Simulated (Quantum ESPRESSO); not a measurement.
## KF (Carobbiite): pressure against volume, fitted and tested on a withheld row

System: KF (Carobbiite), 1 K and 1 F in the cell, space group Fm-3m. From the study “KF (Carobbiite): the LO frequency by hand”.

Method: DFT LDA, scalar-relativistic, plane waves, GBRV ultrasoft pseudopotentials (Quantum ESPRESSO 7.5). Settings shared by all rows: cutoff 55 Ry, 8×8×8 k-mesh, fixed occupations, SCF threshold 1.00e-12 Ry.

Each row is one run; the cell is scaled evenly and the fractional positions agree within 0.0002.

The table, with one value held back (times on 4 MPI ranks of Intel Xeon 6975P-C (Granite Rapids), shared host):

| volume (Å³/atom) | pressure (GPa) | time |
| --- | --- | --- |
| 16.122 | 3.265 | 3.6 s |
| 16.637 | 1.518 | 5.1 s |
| 17.151 | ? | 3.8 s |
| 17.666 | -1.158 | 4.8 s |
| 18.18 | -2.175 | 4.7 s |

Q: Choose a law, fit it, and give the withheld pressure (volume = 17.151 Å³/atom).

**Law.** The bulk modulus is B = −dP/d ln V, and it changes with volume, so the pressure is fitted as a parabola in u = ln(V/17.151). In symbols, P = c0 + c1 u + c2 u², with pressure in GPa.

**Fit.** Least squares on 4 rows gives c0 = 0.05999, c1 = -44.8014 and c2 = 112.007.

| volume (Å³/atom) | u | computed | fit | computed − fit |
| --- | --- | --- | --- | --- |
| 16.122 | -0.061872 | 3.265 | 3.2607 | 0.0043 |
| 16.637 | -0.030427 | 1.518 | 1.5269 | -0.0089 |
| 17.666 | 0.029585 | -1.158 | -1.1674 | 0.0094 |
| 18.18 | 0.058266 | -2.175 | -2.1701 | -0.0049 |

At V = 17.151, where u = 0, the slope gives B = −dP/d ln V = 44.8 GPa. The fit crosses zero pressure at u = 0.00134, V = 17.17 Å³/atom.

**Prediction.** At volume = 17.151 Å³/atom, u = 0, so the law predicts 0.0600 GPa. The computed value is 0.060 GPa, within one unit of its last digit of the prediction. The row lies between fitted rows, so this is an interpolation.

[Hosts, paths, dates, database ids (printed as entryN), source tags and the programs' standing remarks are cut or masked in the printed files.]
